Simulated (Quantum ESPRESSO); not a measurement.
**Li2O (Fm-3m): potentials for phonons**

Wanted: the same phonon run on Li2O (Fm-3m) at several levels.

Main program and level: Quantum ESPRESSO 7.5; DFT LDA, scalar-relativistic, plane waves, PseudoDojo norm-conserving pseudopotentials.

**Measured values to reproduce.**

For Li2O, antifluorite (reference compound, spectrum in the supplementary information), “Metastable Cation-Disordered Niobium Tungsten Oxides as Li-ion Battery Anode Materials” (2023, arxiv:2306.08735) gives, by Raman spectroscopy: Raman mode (T2g) about 520 cm⁻¹ [reference compound quoted in passing for comparison; spectrum shown only in the …].

This is a report of a sequence of runs, with most program output left out.

## 1. The structure

Symmetry: Fm-3m, No. 225, cubic system. Conventional cell: a = 4.610 Å, b = 4.610 Å, c = 4.610 Å, α = 90.00°, β = 90.00°, γ = 90.00°. Li has 4 O at 2.00 Å nearest. Nearest to O lie 8 Li at 2.00 Å. Farther neighbours and most contacts between anions are not listed.

## 2. A first look

Before anything dear is run, a loose run with smearing shows whether this is a metal and how far the cell is from rest.

probe.in reads:

```
&control
   calculation = 'scf'
   prefix = 'x'
   outdir = './tmp'
   pseudo_dir = './pseudo'
   tprnfor = .true.
   tstress = .true.
   verbosity = 'high'
/
&system
   ibrav = 2
   celldm(1) = 8.71163743
   nat = 3
   ntyp = 2
   ecutwfc = 84.0
   occupations = 'smearing'
   smearing = 'gaussian'
   degauss = 0.01
/
&electrons
   conv_thr = 1.0d-07
   mixing_beta = 0.7
   electron_maxstep = 100
/
ATOMIC_SPECIES
 Li      6.9400  Li.upf
 O      15.9990  O.upf
ATOMIC_POSITIONS crystal
 Li     0.750000000   0.750000000   0.750000000
 Li     0.250000000   0.250000000   0.250000000
 O      0.000000000   0.000000000   0.000000000
K_POINTS automatic
 6 6 6 0 0 0
```

The run is started by

```bash
OMP_NUM_THREADS=1 mpirun -n 4 pw.x -nk 4 -in probe.in > probe.out
```

The job ended after 2.9 s (4 MPI ranks of AMD EPYC 7R43, shared host; 9.9 s of CPU time).

This step gave:

```yaml
volume_per_atom: 8.164 Å³
pressure: -6.388 GPa
gap_on_the_k_mesh: 4.840 eV
```

A gap of 4.8 eV opens on this mesh, so the crystal is taken as an insulator; the start stands at -6.4 GPa.

## 3. Relaxing the cell and atoms

Frequencies change by per cents with a per cent of volume, so the structure is first brought to rest at this level of theory.

relax.in reads:

```
&control
   calculation = 'vc-relax'
   prefix = 'x'
   outdir = './tmp'
   pseudo_dir = './pseudo'
   tprnfor = .true.
   tstress = .true.
   forc_conv_thr = 2.0d-05
   etot_conv_thr = 1.0d-07
   nstep = 40
/
&system
   ibrav = 2
   celldm(1) = 8.71163743
   nat = 3
   ntyp = 2
   ecutwfc = 84.0
   occupations = 'fixed'
   nbnd = 8
/
&electrons
   conv_thr = 1.0d-11
   mixing_beta = 0.7
   electron_maxstep = 100
/
&ions
/
&cell
   press_conv_thr = 0.2
/
ATOMIC_SPECIES
 Li      6.9400  Li.upf
 O      15.9990  O.upf
ATOMIC_POSITIONS crystal
 Li     0.750000000   0.750000000   0.750000000
 Li     0.250000000   0.250000000   0.250000000
 O      0.000000000   0.000000000   0.000000000
K_POINTS automatic
 10 10 10 0 0 0
```

The run is started by

```bash
OMP_NUM_THREADS=1 mpirun -n 4 pw.x -nk 4 -in relax.in > relax.out
```

The job ended after 25 s (4 MPI ranks).

Step by step:

| step | energy less that of the first step (eV) | largest force (eV/Å) | pressure (GPa) | volume (Å³) |
| --- | --- | --- | --- | --- |
| 1 | 0.0000 | 0.0000 | -6.37 | 24.49 |
| 2 | -0.0255 | 0.0000 | -3.96 | 23.71 |
| 3 | -0.0390 | 0.0000 | 0.36 | 22.56 |
| 4 | -0.0391 | 0.0000 | -0.03 | 22.65 |
| 5 | -0.0391 | 0.0000 | 0.00 | 22.64 |
| 6 | -0.0389 | 0.0000 | -0.03 | 22.64 |

| conventional cell, symmetrised | before | after | change |
| --- | --- | --- | --- |
| a (Å) | 4.610 | 4.491 | -2.6 % |
| b (Å) | 4.610 | 4.491 | -2.6 % |
| c (Å) | 4.610 | 4.491 | -2.6 % |
| volume (Å³/atom) | 8.16 | 7.55 | -7.5 % |

The relaxed structure:

```cif
data_structure
_symmetry_space_group_name_H-M 'P 1'
_symmetry_Int_Tables_number 1
_cell_length_a 3.1756
_cell_length_b 3.1756
_cell_length_c 3.1756
_cell_angle_alpha 60.000
_cell_angle_beta 60.000
_cell_angle_gamma 60.000
_cell_volume 22.64
loop_
_atom_site_label
_atom_site_type_symbol
_atom_site_fract_x
_atom_site_fract_y
_atom_site_fract_z
_atom_site_occupancy
Li1 Li 0.75000 0.75000 0.75000 1
Li2 Li 0.25000 0.25000 0.25000 1
O3 O 0.00000 0.00000 0.00000 1
```

The last row of the table of steps is pw.x's closing run on a basis chosen anew for the final cell, so its energy can jump.

This step gave:

```yaml
volume_per_atom: 7.548 Å³
pressure: -0.02500 GPa
gap_on_the_k_mesh: 4.984 eV
```

The volume changes by -7.5 % from the cell with which this run began.

## 4. Ground state

The response is built on this ground state, so it is converged far tighter than an energy would need. With a gap, occupations are fixed, which also allows the response to an electric field.

scf.in reads:

```
&control
   calculation = 'scf'
   prefix = 'x'
   outdir = './tmp'
   pseudo_dir = './pseudo'
   tprnfor = .true.
   tstress = .true.
/
&system
   ibrav = 2
   celldm(1) = 8.48674381
   nat = 3
   ntyp = 2
   ecutwfc = 84.0
   occupations = 'fixed'
   nbnd = 8
/
&electrons
   conv_thr = 1.0d-12
   mixing_beta = 0.7
   electron_maxstep = 100
/
ATOMIC_SPECIES
 Li      6.9400  Li.upf
 O      15.9990  O.upf
ATOMIC_POSITIONS crystal
 Li     0.750000000   0.750000000   0.750000000
 Li     0.250000000   0.250000000   0.250000000
 O      0.000000000   0.000000000   0.000000000
K_POINTS automatic
 12 12 12 0 0 0
```

The run is started by

```bash
OMP_NUM_THREADS=1 mpirun -n 4 pw.x -nk 4 -in scf.in > scf.out
```

It took 7.8 s on 4 MPI ranks; 30 s of CPU time.

The cell stands at -0.025 GPa, close enough for phonons.

## 5. Zone-centre response

At q = 0 one unit cell holds all displacements; symmetry groups them into irreducible representations that are solved one by one. The response to a field gives ε∞ and the Born charges, which polar modes need.

ph.in reads:

```
phonons
&inputph
   prefix = 'x'
   outdir = './tmp'
   fildyn = 'g.dyn'
   tr2_ph = 1.0d-18
   epsil = .true.
/
0.000000000000 0.000000000000 0.000000000000
```

The run is started by

```bash
OMP_NUM_THREADS=1 mpirun -n 4 ph.x -nk 4 -in ph.in > ph.out
```

Run time: 90 s. Hardware: 4 MPI ranks.

Read from the output:

* miss of the charge sum rule: 7.00e-5 e
* largest acoustic frequency at the zone centre before the sum rule: 2.49 cm⁻¹
* highest optical zone-centre mode (no LO-TO term): 562.9 cm⁻¹
* lowest optical zone-centre mode: 481.1 cm⁻¹
* mean high-frequency dielectric constant: 2.897
* largest Born charge in size (third of the trace): 1.778 e

Born charge (rows field, columns displacement), before the sum rule (e), principal values of the symmetric part by kind of site:

| atom | atoms with these values | low | middle | high | mean |
| --- | --- | --- | --- | --- | --- |
| Li1 | 2 | 0.89 | 0.89 | 0.89 | 0.89 |
| O3 | 1 | -1.78 | -1.78 | -1.78 | -1.78 |

In full for Li1:

```
0.89 0.00 0.00
0.00 0.89 0.00
0.00 0.00 0.89
```

High-frequency dielectric tensor:

```
2.90 0.00 0.00
0.00 2.90 0.00
0.00 0.00 2.90
```

The acoustic modes at Γ come out as far as 2.5 cm⁻¹ from zero, where they should vanish, a small numerical error; the Born charges miss their sum rule by 7.0e-5 e, which is good.

## 6. Zone-centre analysis

A rigid shift of the crystal must cost nothing, but grids and finite bases break this; the acoustic sum rule is imposed before the matrix is diagonalised again. With Born charges the intensities follow, and the static dielectric tensor.

dynmat.in reads:

```
&input
   fildyn = 'g.dyn'
   asr = 'simple'
   fileig = 'dynmat.eig'
   lperm = .true.
/
```

The run is started by

```bash
dynmat.x -in dynmat.in > dynmat.out
```

Wall time 0.78 s (1 thread).

This step gave:

- highest optical zone-centre mode (no LO-TO term): 562.8 cm⁻¹
- mean static dielectric constant: 6.890

Unit eigenvectors of the mass-weighted matrix after the sum rule; no LO-TO term. Modes at Γ, with each element's share of the kinetic energy:

| mode | frequency (cm⁻¹) | symmetry | Li % | O % |
| --- | --- | --- | --- | --- |
| 1 | 0.0 | acoustic | 46 | 54 |
| 2 | 0.0 | acoustic | 46 | 54 |
| 3 | 0.0 | acoustic | 46 | 54 |
| 4 | 481.1 | T1u | 54 | 46 |
| 5 | 481.1 | T1u | 54 | 46 |
| 6 | 481.1 | T1u | 54 | 46 |
| 7 | 562.8 | T2g | 100 | 0 |
| 8 | 562.8 | T2g | 100 | 0 |
| 9 | 562.8 | T2g | 100 | 0 |

Displacements in mode 4 (481.1 cm⁻¹), the largest set to 1:
```
Li1  0.00  0.00 -1.00
Li2  0.00  0.00 -1.00
O3   0.00  0.00  0.87
```

Displacements in mode 8 (562.8 cm⁻¹), the largest set to 1:
```
Li1  0.00  0.23  1.00
Li2  0.00 -0.23 -1.00
O3   0.00  0.00  0.00
```

Degenerate modes summed, no LO-TO term. Infrared lines, with heights relative to the strongest:

| position (cm⁻¹) | lines merged | label | IR intensity, relative |
| --- | --- | --- | --- |
| 481 | 3 | T1u | 100 |
| 563 | 3 | T2g | 0.0 |

Static dielectric tensor (ions relaxed, fixed cell):

```
6.89 0.00 0.00
0.00 6.89 0.00
0.00 0.00 6.89
```

The rule moves no optical mode by more than 0.1 cm⁻¹.

## 7. Modes along a direction of q (1 0 0)

A longitudinal polar mode sets up a macroscopic field that stiffens it; the term hangs on the direction from which q goes to zero.

dynmat.in reads:

```
&input
   fildyn = 'g.dyn'
   asr = 'simple'
   fileig = 'dynmat.eig'
   q(1) = 1.0
   q(2) = 0.0
   q(3) = 0.0
/
```

The run is started by

```bash
dynmat.x -in dynmat.in > dynmat.out
```

Run time: 0.76 s. Hardware: 1 thread.

Read from the output:

* highest mode moved by the LO-TO term: 741.9 cm⁻¹

Zone-centre frequencies as printed; negative means imaginary. Modes:

| mode | frequency (cm⁻¹) |
| --- | --- |
| 1 | 0 |
| 2 | 0 |
| 3 | 0 |
| 4 | 481.1 |
| 5 | 481.1 |
| 6 | 562.8 |
| 7 | 562.8 |
| 8 | 562.8 |
| 9 | 741.9 |

The field moves one mode, from 481 to 742 cm⁻¹; the others stay.

## 8. Relaxing the cell and atoms, LDA, JTH PAW

Each level has its own equilibrium cell, and frequencies belong to that cell.

The potential files change with the level, under the same file names as before.

This step: DFT LDA, scalar-relativistic, plane waves, JTH PAW pseudopotentials (Quantum ESPRESSO 7.5).

relax.in, as its differences from that of step 3:

```diff
@@ -13,6 +13,7 @@
    ibrav = 2
-   celldm(1) = 8.71163743
+   celldm(1) = 8.48674381
    nat = 3
    ntyp = 2
-   ecutwfc = 84.0
+   ecutwfc = 50.0
+   ecutrho = 250.0
    occupations = 'fixed'
```

The run is started by

```bash
OMP_NUM_THREADS=1 mpirun -n 4 pw.x -nk 4 -in relax.in > relax.out
```

Wall time 14 s (4 MPI ranks); 54 s of CPU time.

Step by step:

| step | energy less that of the first step (eV) | largest force (eV/Å) | pressure (GPa) | volume (Å³) |
| --- | --- | --- | --- | --- |
| 1 | 0.0000 | 0.0000 | 0.54 | 22.64 |
| 2 | -0.0002 | 0.0000 | 0.27 | 22.71 |
| 3 | -0.0002 | 0.0000 | 0.00 | 22.77 |
| 4 | -0.0002 | 0.0000 | 0.00 | 22.77 |
| 5 | -0.0009 | 0.0000 | 0.00 | 22.77 |

| conventional cell, symmetrised | before | after | change |
| --- | --- | --- | --- |
| a (Å) | 4.491 | 4.499 | +0.2 % |
| b (Å) | 4.491 | 4.499 | +0.2 % |
| c (Å) | 4.491 | 4.499 | +0.2 % |
| volume (Å³/atom) | 7.55 | 7.59 | +0.6 % |

The relaxed structure:

```
Li O
1.0
    -2.24962    0.00000    2.24962
     0.00000    2.24962    2.24962
    -2.24962    2.24962    0.00000
Li O
2 1
Direct
  0.75000 0.75000 0.75000
  0.25000 0.25000 0.25000
  0.00000 0.00000 0.00000
```

This step gave:

- volume per atom: 7.590 Å³
- pressure: 0.004 GPa
- gap on the k-mesh: 4.936 eV

The volume changes by +0.6 % from the cell with which this run began.

## 9. Self-consistent run for the response, LDA, JTH PAW

scf.in, as its differences from that of step 4:

```diff
@@ -10,6 +10,7 @@
    ibrav = 2
-   celldm(1) = 8.48674381
+   celldm(1) = 8.50232172
    nat = 3
    ntyp = 2
-   ecutwfc = 84.0
+   ecutwfc = 50.0
+   ecutrho = 250.0
    occupations = 'fixed'
```

The run is started by

```bash
OMP_NUM_THREADS=1 mpirun -n 4 pw.x -nk 4 -in scf.in > scf.out
```

The job ended after 5.6 s (4 MPI ranks; 21 s of CPU time).

## 10. Zone-centre response, LDA, JTH PAW

It starts from a fresh copy of the ground state of step 9.

ph.in is that of step 5.

The run is started by

```bash
OMP_NUM_THREADS=1 mpirun -n 4 ph.x -nk 4 -in ph.in > ph.out
```

It took 61 s on 4 MPI ranks; 4.1 min of CPU time.

Numbers from this step:

```yaml
miss_of_the_charge_sum_rule: 0.02508 e
largest_acoustic_frequency_at_the_zone_centre_before_the_sum_rule: 1.97 cm⁻¹
highest_optical_zone_centre_mode_no_lo_to_term: 564.7 cm⁻¹
lowest_optical_zone_centre_mode: 486.6 cm⁻¹
mean_high_frequency_dielectric_constant: 2.911
largest_born_charge_in_size_third_of_the_trace: 1.772 e
```

Born charge (rows field, columns displacement), before the sum rule (e), principal values of the symmetric part by kind of site:

| atom | atoms with these values | low | middle | high | mean |
| --- | --- | --- | --- | --- | --- |
| Li1 | 2 | 0.87 | 0.87 | 0.87 | 0.87 |
| O3 | 1 | -1.77 | -1.77 | -1.77 | -1.77 |

In full for O3:

```
-1.77  0.00  0.00
 0.00 -1.77  0.00
 0.00  0.00 -1.77
```

The acoustic modes at Γ come out as far as 2.0 cm⁻¹ from zero, where they should vanish, a small numerical error; the Born charges miss their sum rule by 0.025 e, which is fair.

## 11. Modes with the sum rule, LDA, JTH PAW

dynmat.in reads:

```
&input
   fildyn = 'g.dyn'
   asr = 'simple'
   fileig = 'dynmat.eig'
   lperm = .true.
/
```

The run is started by

```bash
dynmat.x -in dynmat.in > dynmat.out
```

It took 0.78 s on 1 thread.

This step gave:

```
mean static dielectric constant : 6.733
```

Unit eigenvectors of the mass-weighted matrix after the sum rule; no LO-TO term. The modes at Γ (shares of kinetic energy by element, %):

| mode | frequency (cm⁻¹) | symmetry | Li % | O % |
| --- | --- | --- | --- | --- |
| 1 | 0.0 | acoustic | 46 | 54 |
| 2 | 0.0 | acoustic | 46 | 54 |
| 3 | 0.0 | acoustic | 46 | 54 |
| 4 | 486.6 | T1u | 54 | 46 |
| 5 | 486.6 | T1u | 54 | 46 |
| 6 | 486.6 | T1u | 54 | 46 |
| 7 | 564.7 | T2g | 100 | 0 |
| 8 | 564.7 | T2g | 100 | 0 |
| 9 | 564.7 | T2g | 100 | 0 |

With LDA and JTH PAW the highest optical mode lies at 565 cm⁻¹, +0.3 % from the first level, in a cell 0.6 % larger.

## 12. All levels side by side

Simple sum rule. Levels:

| functional | potentials | ecutwfc (Ry) | k mesh | volume (Å³/atom) | pressure (GPa) | gap (eV) | optical mode 1 (cm⁻¹) | optical mode 2 (cm⁻¹) | optical mode 3 (cm⁻¹) | optical mode 4 (cm⁻¹) | optical mode 5 (cm⁻¹) | optical mode 6 (cm⁻¹) | mean ε∞ | CPU time (s) |
| --- | --- | --- | --- | --- | --- | --- | --- | --- | --- | --- | --- | --- | --- | --- |
| LDA | PseudoDojo norm-conserving | 84 | 12x12x12 | 7.548 | -0.03 | 4.984 | 481.1 | 481.1 | 481.1 | 562.8 | 562.8 | 562.8 | 2.897 | 389.6 |
| LDA | JTH PAW | 50 | 12x12x12 | 7.59 | 0 | 4.936 | 486.6 | 486.6 | 486.6 | 564.7 | 564.7 | 564.7 | 2.911 | 264.9 |

## 13. Summary of results

| Quantity | Value |
| --- | --- |
| space group after relaxation | Fm-3m |
| volume per atom | 7.55 Å³ |
| gap on the k-mesh | 4.98 eV |
| highest optical zone-centre mode (no LO-TO term) | 562.8 cm⁻¹ |
| lowest optical zone-centre mode | 481.1 cm⁻¹ |
| highest mode moved by the LO-TO term | 741.9 cm⁻¹ |
| mean high-frequency dielectric constant | 2.90 |
| largest Born charge in size (third of the trace) | 1.78 e |
| mean static dielectric constant | 6.89 |
| imaginary optical modes at the zone centre, first level (no q mesh in this session) | none |
| highest listed optical mode, LDA with PseudoDojo NC | 562.8 cm⁻¹ |
| highest listed optical mode, LDA with JTH PAW | 564.7 cm⁻¹ |

What this shows: Counted from their means, the levels span 0.6 % in volume and 0.3 % in the highest listed mode, with one functional throughout. Left out of this account: PBE+D3(BJ) with GBRV ultrasoft, since it is gradient-corrected and no frozen-mode check or second program bears its response out; PBE with PseudoDojo NC, since it is gradient-corrected and no frozen-mode check or second program bears its response out; Wu-Cohen GGA with GBRV ultrasoft, since it is gradient-corrected and no frozen-mode check or second program bears its response out; vdW-DF-cx with GBRV ultrasoft, since it is gradient-corrected and no frozen-mode check or second program bears its response out. What is said of the levels holds for those shown. At the LDA level the optical modes of Li2O (Fm-3m) at the zone centre (no LO-TO term) run from 481 to 563 cm⁻¹. Along the directions run, the highest mode that the macroscopic field moves lies at 742 cm⁻¹. Lattice motion raises the mean dielectric constant from 2.897 to 6.890. The Born charge of O is -1.778 e against a formal charge of -2, somewhat under it. Of the 6 optical modes, 3 are infrared active alone and 3 are Raman active alone; inversion symmetry keeps the two sets apart. These are harmonic frequencies at zero temperature: anharmonic shifts and linewidths and thermal expansion are left out.

Comparison with the measured values:

| quantity | measured | LDA PseudoDojo norm-conserving, Quantum ESPRESSO | LDA JTH, Quantum ESPRESSO |
| --- | --- | --- | --- |
| Raman mode, T2g (cm⁻¹) | 520 | 563 (+8.2 %) | 565 (+8.6 %) |

Measured values from arxiv:2306.08735 (2023).

Verdict: The Raman mode is off by +8.2 % at LDA PseudoDojo norm-conserving, Quantum ESPRESSO: a clear miss. The grades are ours: good and fair within 3 and 7 % for the Raman mode. For Raman mode the calculation has a static lattice, without zero-point motion or thermal expansion.

[Host names and launcher messages were left out of these logs when they were recorded.]

[Logs are printed without paths, hosts, clocks, repeated set-up lines and the standing remarks that a program may print on its own settings, such as how far it seeks lower states.]

[Hosts, paths, dates, database ids (printed as entryN), source tags and the programs' standing remarks are cut or masked in the printed files.]
